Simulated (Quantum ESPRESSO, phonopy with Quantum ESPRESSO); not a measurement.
# PbF2 (Fluorocronite): linear response and finite displacements, part 2 of 4

Do displaced supercells give the phonons of PbF2 (Fluorocronite) that linear response gives?

Quantum ESPRESSO 7.5; DFT LDA, scalar-relativistic, plane waves, PseudoDojo norm-conserving pseudopotentials.

So far. Step 2 (A first look): A gap of 4.3 eV opens on this mesh, so the crystal is taken as an insulator; the start stands at -4.5 GPa. Step 4 (Ground state): The cell stands at -0.0060 GPa, close enough for phonons. The relaxed cell has a = 5.811 Å (conventional setting).

The database entry behind the starting cell differs from later determinations by our own check (0.1 to 0.3 % short, probably kX units), so it need not match the best structure at ambient conditions.

**5. Phonons on a q mesh**

Linear response treats each wavevector in the unit cell, with no supercell; the 2×2×2 mesh fixes the range of the force constants to be had.

File ph.in:

```
phonons
&inputph
   prefix = 'x'
   outdir = './tmp'
   fildyn = 'x.dyn'
   tr2_ph = 1.0d-18
   epsil = .true.
   ldisp = .true.
   nq1 = 2
   nq2 = 2
   nq3 = 2
/
```

Command:

```sh
OMP_NUM_THREADS=1 mpirun -n 4 ph.x -nk 4 -in ph.in > ph.out
```

Numbers of over 12 decimals in the logs are rounded to 6 here.

Log:

```text
[banners, grids, parts of the stress and lines that vanish by symmetry left out]
[banner, memory and clock lines left out]
Program PHONON v.7.5

[...]
Exchange-correlation= PW
                           (   1   4   0   0   0   0   0)
[...]
(   3 q-points):
[...]
kinetic-energy cut-off    =      84.0000  Ry
     charge density cut-off    =     336.0000  Ry
     convergence threshold     =      1.0E-18
[...]
Exchange-correlation= PW
                           (   1   4   0   0   0   0   0)
[...]
q = (   0.0000000   0.0000000   0.0000000 )
     49 Sym.Ops. (with q -> -q+G )
     G cutoff = 1026.3313  (  34333 G-vectors)     FFT grid: ( 45, 45, 45)
     number of k points=    16
[...]
Mode symmetry, O_h (m-3m)  point group:
[...]
Dielectric constant
[...]
End of electric fields calculation
          Dielectric constant in cartesian axis
          (       3.444114306       0.000000000       0.000000000 )
          (       0.000000000       3.444114306      -0.000000000 )
          (      -0.000000000      -0.000000000       3.444114306 )
          Effective charges (d Force / dE) in cartesian axis without acoustic sum rule applied (asr)
           atom    1  Pb    Mean Z*:        3.22691
      Ex  (        3.22691       -0.00000        0.00000 )
      Ey  (       -0.00000        3.22691       -0.00000 )
      Ez  (        0.00000       -0.00000        3.22691 )
           atom    2  F     Mean Z*:       -1.61295
      Ex  (       -1.61295       -0.00000        0.00000 )
      Ey  (        0.00000       -1.61295       -0.00000 )
      Ez  (        0.00000       -0.00000       -1.61295 )
           atom    3  F     Mean Z*:       -1.61295
      Ex  (       -1.61295        0.00000        0.00000 )
      Ey  (        0.00000       -1.61295        0.00000 )
      Ez  (       -0.00000        0.00000       -1.61295 )
          Effective charges Sum: Mean:        0.00100
[...]
Effective charges (d Force / dE) in cartesian axis with asr applied:
           atom    1  Pb    Mean Z*:        3.22658
[...]
atom    2  F     Mean Z*:       -1.61329
[...]
atom    3  F     Mean Z*:       -1.61329
[...]
Representation #   1 modes #   1   2   3
[...]
End of self-consistent calculation
     Convergence has been achieved
     Representation #   2 modes #   4   5   6
[...]
End of self-consistent calculation
     Convergence has been achieved
     Representation #   3 modes #   7   8   9
[...]
End of self-consistent calculation
     Convergence has been achieved
[...]
Dielectric constant in cartesian axis
          (       3.444114306       0.000000000       0.000000000 )
          (       0.000000000       3.444114306      -0.000000000 )
          (      -0.000000000      -0.000000000       3.444114306 )
          Effective charges (d Force / dE) in cartesian axis without acoustic sum rule applied (asr)
           atom    1  Pb    Mean Z*:        3.22691
      Ex  (        3.22691       -0.00000        0.00000 )
      Ey  (       -0.00000        3.22691       -0.00000 )
      Ez  (        0.00000       -0.00000        3.22691 )
           atom    2  F     Mean Z*:       -1.61295
      Ex  (       -1.61295       -0.00000        0.00000 )
      Ey  (        0.00000       -1.61295       -0.00000 )
      Ez  (        0.00000       -0.00000       -1.61295 )
           atom    3  F     Mean Z*:       -1.61295
      Ex  (       -1.61295        0.00000        0.00000 )
      Ey  (        0.00000       -1.61295        0.00000 )
      Ez  (       -0.00000        0.00000       -1.61295 )
          Effective charges Sum: Mean:        0.00100
[...]
Effective charges (d Force / dE) in cartesian axis with asr applied:
           atom    1  Pb    Mean Z*:        3.22658
[...]
atom    2  F     Mean Z*:       -1.61329
[...]
atom    3  F     Mean Z*:       -1.61329
[...]
Effective charges (d P / du) in cartesian axis
[...]
q = (    0.000000000   0.000000000   0.000000000 )
[...]
freq (    1) =      -0.029024 [THz] =      -0.968132 [cm-1]
     freq (    2) =      -0.029024 [THz] =      -0.968132 [cm-1]
     freq (    3) =      -0.029024 [THz] =      -0.968132 [cm-1]
     freq (    4) =       3.935053 [THz] =     131.259251 [cm-1]
     freq (    5) =       3.935053 [THz] =     131.259251 [cm-1]
     freq (    6) =       3.935053 [THz] =     131.259251 [cm-1]
     freq (    7) =       7.848269 [THz] =     261.790062 [cm-1]
     freq (    8) =       7.848269 [THz] =     261.790062 [cm-1]
     freq (    9) =       7.848269 [THz] =     261.790062 [cm-1]
[...]
Mode symmetry, O_h (m-3m)  point group:
     freq (   1-   3) =         -1.0  [cm-1]   --> T_1u G_15  G_4- I
     freq (   4-   6) =        131.3  [cm-1]   --> T_1u G_15  G_4- I
     freq (   7-   9) =        261.8  [cm-1]   --> T_2g G_25' G_5+ R
[...]
Mode symmetry, D_3d (-3m)  point group:
[...]
Representation #   1 mode #   1
[...]
End of self-consistent calculation
     Convergence has been achieved
     Representation #   2 modes #   2   3
[...]
Convergence has been achieved
     Representation #   3 mode #   4
[...]
Convergence has been achieved
     Representation #   4 mode #   5
[...]
Convergence has been achieved
     Representation #   5 modes #   6   7
[...]
Convergence has been achieved
     Representation #   6 modes #   8   9
[...]
Convergence has been achieved
[...]
q = (    0.500000000  -0.500000000   0.500000000 )
[...]
freq (    1) =       1.529528 [THz] =      51.019546 [cm-1]
     freq (    2) =       1.529528 [THz] =      51.019546 [cm-1]
     freq (    3) =       3.552437 [THz] =     118.496534 [cm-1]
     freq (    4) =       4.214173 [THz] =     140.569688 [cm-1]
     freq (    5) =       4.214173 [THz] =     140.569688 [cm-1]
[...]
Mode symmetry, D_3d (-3m)  point group:
     freq (   1-   2) =         51.0  [cm-1]   --> E_u  L_3'
     freq (   3-   3) =        118.5  [cm-1]   --> A_2u L_2'
     freq (   4-   5) =        140.6  [cm-1]   --> E_u  L_3'
     freq (   6-   6) =        174.0  [cm-1]   --> A_2u L_2'
     freq (   7-   8) =        235.5  [cm-1]   --> E_g  L_3
     freq (   9-   9) =        306.5  [cm-1]   --> A_1g L_1
[...]
Mode symmetry, D_4h(4/mmm) point group:
[...]
Representation #   1 mode #   1
[...]
Convergence has been achieved
     Representation #   2 modes #   2   3
[...]
Convergence has been achieved
     Representation #   3 mode #   4
[...]
Convergence has been achieved
     Representation #   4 mode #   5
[...]
Convergence has been achieved
     Representation #   5 modes #   6   7
[...]
End of self-consistent calculation
     Convergence has been achieved
     Representation #   6 modes #   8   9
[...]
End of self-consistent calculation
     Convergence has been achieved
[...]
q = (    0.000000000  -1.000000000   0.000000000 )
[...]
freq (    2) =       1.976466 [THz] =      65.927810 [cm-1]
     freq (    3) =       4.079738 [THz] =     136.085404 [cm-1]
     freq (    4) =       4.123965 [THz] =     137.560656 [cm-1]
     freq (    5) =       4.878990 [THz] =     162.745585 [cm-1]
     freq (    6) =       4.878990 [THz] =     162.745585 [cm-1]
     freq (    7) =       5.370660 [THz] =     179.145928 [cm-1]
     freq (    8) =       5.370660 [THz] =     179.145928 [cm-1]
     freq (    9) =      10.129582 [THz] =     337.886483 [cm-1]
[...]
Mode symmetry, D_4h(4/mmm) point group:
     freq (   1-   2) =         65.9  [cm-1]   --> E_u  X_5' M_5'
     freq (   3-   3) =        136.1  [cm-1]   --> A_2u X_4' M_4'
     freq (   4-   4) =        137.6  [cm-1]   --> B_1u X_2' M_2'
     freq (   5-   6) =        162.7  [cm-1]   --> E_u  X_5' M_5'
     freq (   7-   8) =        179.1  [cm-1]   --> E_g  X_5  M_5
     freq (   9-   9) =        337.9  [cm-1]   --> A_1g X_1  M_1
```

The job ended after 6 min (4 MPI ranks of Intel Xeon 6975P-C (Granite Rapids), shared host; 24 min of CPU time).

Read from the output:

```yaml
miss_of_the_charge_sum_rule: 0.001010 e
largest_acoustic_frequency_at_the_zone_centre_before_the_sum_rule: -0.97 cm⁻¹
highest_optical_zone_centre_mode_no_lo_to_term: 261.8 cm⁻¹
lowest_optical_zone_centre_mode: 131.3 cm⁻¹
mean_high_frequency_dielectric_constant: 3.444
largest_born_charge_in_size_third_of_the_trace: 3.227 e
lowest_mode_on_the_q_mesh_acoustic_ones_at_the_zone_centre_apart: 51.02 cm⁻¹
```

Frequencies (cm⁻¹) at each irreducible wavevector; negative means imaginary. Frequencies by wavevector:

| q (fractions) | star | mode 1 | mode 2 | mode 3 | mode 4 | mode 5 | mode 6 | mode 7 | mode 8 | mode 9 |
| --- | --- | --- | --- | --- | --- | --- | --- | --- | --- | --- |
| 0 0 0 | 1 | -0.97 | -0.97 | -0.97 | 131.3 | 131.3 | 131.3 | 261.8 | 261.8 | 261.8 |
| 0 0 -0.5 | 4 | 51.02 | 51.02 | 118.5 | 140.6 | 140.6 | 174 | 235.5 | 235.5 | 306.5 |
| 0 -0.5 -0.5 | 3 | 65.93 | 65.93 | 136.1 | 137.6 | 162.8 | 162.8 | 179.2 | 179.2 | 337.9 |

Born charge (rows field, columns displacement), before the sum rule (e), principal values of the symmetric part by kind of site:

| atom | atoms with these values | low | middle | high | mean |
| --- | --- | --- | --- | --- | --- |
| Pb1 | 1 | 3.23 | 3.23 | 3.23 | 3.23 |
| F2 | 2 | -1.61 | -1.61 | -1.61 | -1.61 |

In full for Pb1:

```
3.23 0.00 0.00
0.00 3.23 0.00
0.00 0.00 3.23
```

High-frequency dielectric tensor:

```
3.44 0.00 0.00
0.00 3.44 0.00
0.00 0.00 3.44
```

The acoustic modes at Γ come out as far as 1.0 cm⁻¹ from zero, where they should vanish, a small numerical error; the Born charges miss their sum rule by 0.0010 e, which is good.

**6. Force constants in real space**

The dynamical matrices of the mesh are Fourier-transformed to force constants in real space, after the long-range dipole part is taken out.

File q2r.in:

```
&input
   fildyn = 'x.dyn'
   zasr = 'crystal'
   flfrc = 'x.fc'
/
```

Command:

```sh
q2r.x < q2r.in > q2r.out
```

Log:

```text
[banners, grids, parts of the stress and lines that vanish by symmetry left out]
[banner, memory and clock lines left out]
Program Q2R v.7.5

  reading grid info from file x.dyn0

  reading force constants from file x.dyn1
 macroscopic fields = T
   3.44411   0.00000  -0.00000
   0.00000   3.44411  -0.00000
[...]
na=            1
[...]
na=            2
[...]
na=            3
[...]
0.00000  -1.61295   0.00000
  -0.00000   0.00000  -1.61295
  Norm of the difference between old and new effective charges:    0.0010016
  alpha Ewald:    3.054557
  nqs=            1
 q=   0.00000000  0.00000000  0.00000000
  reading force constants from file x.dyn2
  alpha Ewald:    3.054557
  nqs=            4
 q=   0.50000000 -0.50000000  0.50000000
[...]
reading force constants from file x.dyn3
  alpha Ewald:    3.054557
  nqs=            3
[...]
q=  -1.00000000  0.00000000  0.00000000
 q=   0.00000000  0.00000000  1.00000000

      q-space grid ok, #points =    8

      fft-check success (sum of imaginary terms < 10^-12)
```

It took 0.59 s on 1 thread.

**7. Interpolated phonon bands**

From the force constants any wavevector is cheap; points of the mesh come back as solved, but for the sum rule and, in polar crystals, the LO-TO term at Γ; the rest is interpolation.

File matdyn.in:

```
&input
   asr = 'crystal'
   flfrc = 'x.fc'
   flfrq = 'x.freq'
   flvec = 'x.modes'
   q_in_band_form = .true.
   q_in_cryst_coord = .true.
/
8
  0.0000000   0.0000000   0.0000000  12  ! GAMMA
 -0.0000000   0.5000000   0.5000000  12  ! X
 -0.0000000   0.6250000   0.3750000   1  ! U
 -0.3750000   0.3750000   0.0000000  12  ! K
  0.0000000   0.0000000   0.0000000  12  ! GAMMA
 -0.0000000   0.5000000   0.0000000  12  ! L
 -0.2500000   0.5000000   0.2500000  12  ! W
 -0.0000000   0.5000000   0.5000000   1  ! X
```

Command:

```sh
matdyn.x -in matdyn.in > matdyn.out
```

Log:

```text
[banner, memory and clock lines left out]
Program MATDYN v.7.5

 mass for atomic type   1 not given; uses mass from file x.fc
 mass for atomic type   2 not given; uses mass from file x.fc
 Norm of the difference between old and new effective charges:    6.139e-17

 Norm of the difference between old and new force-constants:   6.15277e-06
```

Elapsed: 0.6 s, on 1 thread.

Read from the output:

| Item | Value |
| --- | --- |
| lowest frequency on the path | 0 cm⁻¹ |

Matdyn.x, sum rule crystal. The phonon branches at the labelled points (cm⁻¹):

| point | branch 1 | branch 2 | branch 3 | branch 4 | branch 5 | branch 6 | branch 7 | branch 8 | branch 9 |
| --- | --- | --- | --- | --- | --- | --- | --- | --- | --- |
| Γ | 0 | 0 | 0 | 131 | 131 | 262 | 262 | 262 | 334 |
| halfway | 53 | 53 | 102 | 150 | 150 | 210 | 220 | 220 | 334 |
| X | 66 | 66 | 136 | 138 | 163 | 163 | 179 | 179 | 338 |
| halfway | 65 | 73 | 131 | 139 | 169 | 176 | 177 | 181 | 328 |
| U | 64 | 89 | 118 | 142 | 174 | 184 | 186 | 209 | 300 |
| jump to K | 64 | 89 | 118 | 142 | 174 | 184 | 186 | 209 | 300 |
| halfway | 51 | 62 | 97 | 145 | 185 | 212 | 221 | 230 | 306 |
| Γ | 0 | 0 | 0 | 131 | 131 | 262 | 262 | 262 | 334 |
| halfway | 45 | 45 | 89 | 162 | 162 | 225 | 231 | 231 | 318 |
| L | 51 | 51 | 118 | 141 | 141 | 174 | 236 | 236 | 306 |
| halfway | 60 | 82 | 114 | 152 | 162 | 170 | 211 | 245 | 281 |
| W | 69 | 104 | 104 | 143 | 175 | 177 | 177 | 252 | 271 |
| halfway | 67 | 78 | 127 | 140 | 168 | 177 | 180 | 196 | 317 |
| X | 66 | 66 | 136 | 138 | 163 | 163 | 179 | 179 | 338 |

The phonon branches as a text plot (rows in cm⁻¹):

```
    331 |***************           ********                    **
    317 |               *        **        ****              **
    303 |                *     **              ******
    289 |                 **  *                      *      *
    275 |                   **                        ******
    260 |***                        *****
    246 |   **              **    **     **          *******
    232 |    **           **  *****        **********       *
    218 |     **               ***          **       *
    204 |      **        *   ***              *       *      *
    190 |       ***     ***** ***              *       ***    *
    176 |        * ***********   *              ****  ***********
    162 |       ********          *        *****    ***       ***
    148 |     **   *     ********* *     **     * ************
    134 |*****    *******         *******        *            ***
    120 |        *       *                      *******     **
    106 |      **         ******             ***       *****
     92 |     *          *** *  **          *          **   *
     77 |    *         **     **  *        *         **      **
     63 |   *   *************** *  *      *         *************
     49 |    ***               ****      *  *********
     35 |  **                     ***   ****
     21 | **                        *** *
      7 |**                          ***
         Γ           X  U|K            Γ         L        W     X
```

All branches are real along the path.

**8. Sums over the zone**

Sums over the zone need many more wavevectors than were solved, so the interpolation is sampled on a dense mesh.

File matdyn.in:

```
&input
   asr = 'crystal'
   flfrc = 'x.fc'
   dos = .true.
   fldos = 'x.dos'
   nk1 = 13
   nk2 = 13
   nk3 = 13
   deltaE = 1.0
/
```

Command:

```sh
matdyn.x -in matdyn.in > matdyn.out
```

Log:

```text
[banner, memory and clock lines left out]
Program MATDYN v.7.5

 mass for atomic type   1 not given; uses mass from file x.fc
 mass for atomic type   2 not given; uses mass from file x.fc
 Norm of the difference between old and new effective charges:    6.139e-17

 Norm of the difference between old and new force-constants:   6.15277e-06
```

It took 3.9 s on 1 thread.

This step gave:

- share of modes beyond 3i cm⁻¹ on the dense interpolated mesh: 0
- zero-point energy per atom: 30.6 meV
- heat capacity at 300 K: 23.47 J/(mol atoms K)
- vibrational entropy at 300 K: 34.79 J/(mol atoms K)

The phonon density of states has structure finer than the step of the table below, so its rows give means over 10 cm⁻¹, whole bins alone (the curve runs from 0 to 338 cm⁻¹). Peaks (cm⁻¹: height): total 66.0: 0.0883, 116.0: 0.0640, 150.0: 0.0935, 172.0: 0.103, 230.0: 0.0625, 304.0: 0.0221; F 150.0: 0.0924, 172.0: 0.102, 230.0: 0.0623, 304.0: 0.0216; Pb 66.0: 0.0879, 116.0: 0.0609.

Tetrahedra. Phonon density of states against wavenumber; means over each step; values in 1/cm⁻¹/cell:

| wavenumber (cm⁻¹) | total | F | Pb |
| --- | --- | --- | --- |
| 10 | 9.2e-5 | 1.3e-5 | 7.6e-5 |
| 20 | 7.2e-4 | 9.0e-5 | 6.3e-4 |
| 30 | 0.00258 | 2.5e-4 | 0.00233 |
| 40 | 0.00796 | 4.9e-4 | 0.00747 |
| 50 | 0.0334 | 9.1e-4 | 0.0325 |
| 60 | 0.0752 | 8.3e-4 | 0.0744 |
| 70 | 0.0413 | 4.1e-4 | 0.0409 |
| 80 | 0.0247 | 4.2e-4 | 0.0243 |
| 90 | 0.0220 | 5.2e-4 | 0.0215 |
| 100 | 0.0122 | 7.1e-4 | 0.0115 |
| 110 | 0.0420 | 0.00172 | 0.0403 |
| 120 | 0.0304 | 0.00128 | 0.0291 |
| 130 | 0.00729 | 5.2e-4 | 0.00676 |
| 140 | 0.0173 | 0.0167 | 6.5e-4 |
| 150 | 0.0773 | 0.0764 | 9.6e-4 |
| 160 | 0.0377 | 0.0371 | 6.9e-4 |
| 170 | 0.0750 | 0.0741 | 8.5e-4 |
| 180 | 0.0615 | 0.0610 | 5.4e-4 |
| 190 | 0.0367 | 0.0365 | 2.5e-4 |
| 200 | 0.0322 | 0.0320 | 1.5e-4 |
| 210 | 0.0314 | 0.0313 | 1.0e-4 |
| 220 | 0.0336 | 0.0336 | 8.4e-5 |
| 230 | 0.0480 | 0.0479 | 1.4e-4 |
| 240 | 0.0392 | 0.0390 | 2.1e-4 |
| 250 | 0.00809 | 0.00807 | 1.9e-5 |
| 260 | 0.00144 | 0.00144 | 0 |
| 270 | 0.00127 | 0.00127 | 7.5e-6 |
| 280 | 0.0136 | 0.0135 | 1.1e-4 |
| 290 | 0.0172 | 0.0170 | 2.1e-4 |
| 300 | 0.0202 | 0.0198 | 4.0e-4 |
| 310 | 0.0183 | 0.0176 | 6.8e-4 |
| 320 | 0.0160 | 0.0151 | 8.9e-4 |
| 330 | 0.0129 | 0.0120 | 8.7e-4 |

Harmonic thermodynamic functions per atom, summed over the density of states scaled to three modes an atom; melting is ignored. Thermodynamic functions:

| T (K) | F_vib (meV/atom) | S (J/mol-atom/K) | C_V (J/mol-atom/K) |
| --- | --- | --- | --- |
| 0 | 30.6 | 0 | 0 |
| 50 | 29.94 | 4.1 | 7.604 |
| 100 | 25.72 | 12.21 | 15.93 |
| 200 | 5.7 | 25.57 | 21.86 |
| 300 | -25.84 | 34.79 | 23.47 |
| 400 | -65.61 | 41.64 | 24.09 |
| 500 | -111.7 | 47.05 | 24.39 |
| 600 | -162.8 | 51.51 | 24.56 |
| 700 | -218.2 | 55.31 | 24.66 |
| 800 | -277.3 | 58.61 | 24.73 |
| 900 | -339.6 | 61.52 | 24.77 |
| 1000 | -404.7 | 64.13 | 24.8 |

At 300 K the heat capacity has reached 94 % of the Dulong-Petit value.

**9. Zone-centre analysis**

A rigid shift of the crystal must cost nothing, but grids and finite bases break this; the acoustic sum rule is imposed before the matrix is diagonalised again. With Born charges the intensities follow, and the static dielectric tensor.

File dynmat.in:

```
&input
   fildyn = 'x.dyn1'
   asr = 'simple'
   fileig = 'dynmat.eig'
   lperm = .true.
/
```

Command:

```sh
dynmat.x -in dynmat.in > dynmat.out
```

Log:

```text
[banner, memory and clock lines left out]
Program DYNMAT v.7.5

     Reading Dynamical Matrix from file x.dyn1
     ...Force constants read
     ...epsilon and Z* read
     A direction for q was not specified:TO-LO splitting will be absent

     Polarizability (A^3 units)
     multiply by 0.551054 for Clausius-Mossotti correction
         9.541510    0.000000   -0.000000
         0.000000    9.541510   -0.000000
         0.000000   -0.000000    9.541510

     IR activities are in (D/A)^2/amu units

# mode   [cm-1]    [THz]      IR
    1     -0.00   -0.0000    0.0000
    2     -0.00   -0.0000    0.0000
    3      0.00    0.0000    0.0000
    4    131.28    3.9357    7.4805
    5    131.28    3.9357    7.4805
    6    131.28    3.9357    7.4805
    7    261.80    7.8487    0.0000
    8    261.80    7.8487    0.0000
    9    261.80    7.8487    0.0000

Electronic dielectric permittivity tensor (relative, adimensional)
         3.444114    0.000000   -0.000000
         0.000000    3.444114   -0.000000
         0.000000   -0.000000    3.444114

 ... with zone-center polar mode contributions
        22.314155   -0.000000   -0.000000
         0.000000   22.314155    0.000000
        -0.000000    0.000000   22.314155

[end of the log left out, with the tail of the file of modes that dynmat.x writes under the same name]
```

Elapsed: 0.57 s, on 1 thread.

Numbers from this step:

```
mean static dielectric constant : 22.31
```

Unit eigenvectors of the mass-weighted matrix after the sum rule; no LO-TO term. Modes at Γ, with each element's share of the kinetic energy:

| mode | frequency (cm⁻¹) | symmetry | Pb % | F % |
| --- | --- | --- | --- | --- |
| 1 | 0.0 | acoustic | 85 | 15 |
| 2 | 0.0 | acoustic | 85 | 15 |
| 3 | 0.0 | acoustic | 85 | 15 |
| 4 | 131.3 | T1u | 15 | 85 |
| 5 | 131.3 | T1u | 15 | 85 |
| 6 | 131.3 | T1u | 15 | 85 |
| 7 | 261.8 | T2g | 0 | 100 |
| 8 | 261.8 | T2g | 0 | 100 |
| 9 | 261.8 | T2g | 0 | 100 |

Displacements in mode 5 (131.3 cm⁻¹), the largest set to 1:
```
Pb1  0.00 -0.04 -0.18
F2  -0.02  0.23  1.00
F3  -0.02  0.23  1.00
```

Displacements in mode 8 (261.8 cm⁻¹), the largest set to 1:
```
Pb1  0.00  0.00  0.00
F2   0.00  0.00  1.00
F3   0.00  0.00 -1.00
```

Degenerate modes summed, no LO-TO term. Lines of the infrared spectrum (strongest = 100):

| position (cm⁻¹) | lines merged | label | IR intensity, relative |
| --- | --- | --- | --- |
| 131 | 3 | T1u | 100 |
| 262 | 3 | T2g | 0.0 |

Static dielectric tensor (ions relaxed, fixed cell):

```
22.31  0.00  0.00
 0.00 22.31  0.00
 0.00  0.00 22.31
```

The rule moves no optical mode by more than 0.1 cm⁻¹.

(Part 2 of 4 ends here.)

[Host names and launcher messages were left out of these logs when they were recorded.]

[Logs are printed without paths, hosts, clocks, repeated set-up lines and the standing remarks that a program may print on its own settings, such as how far it seeks lower states.]

[Hosts, paths, dates, database ids (printed as entryN), source tags and the programs' standing remarks are cut or masked in the printed files.]
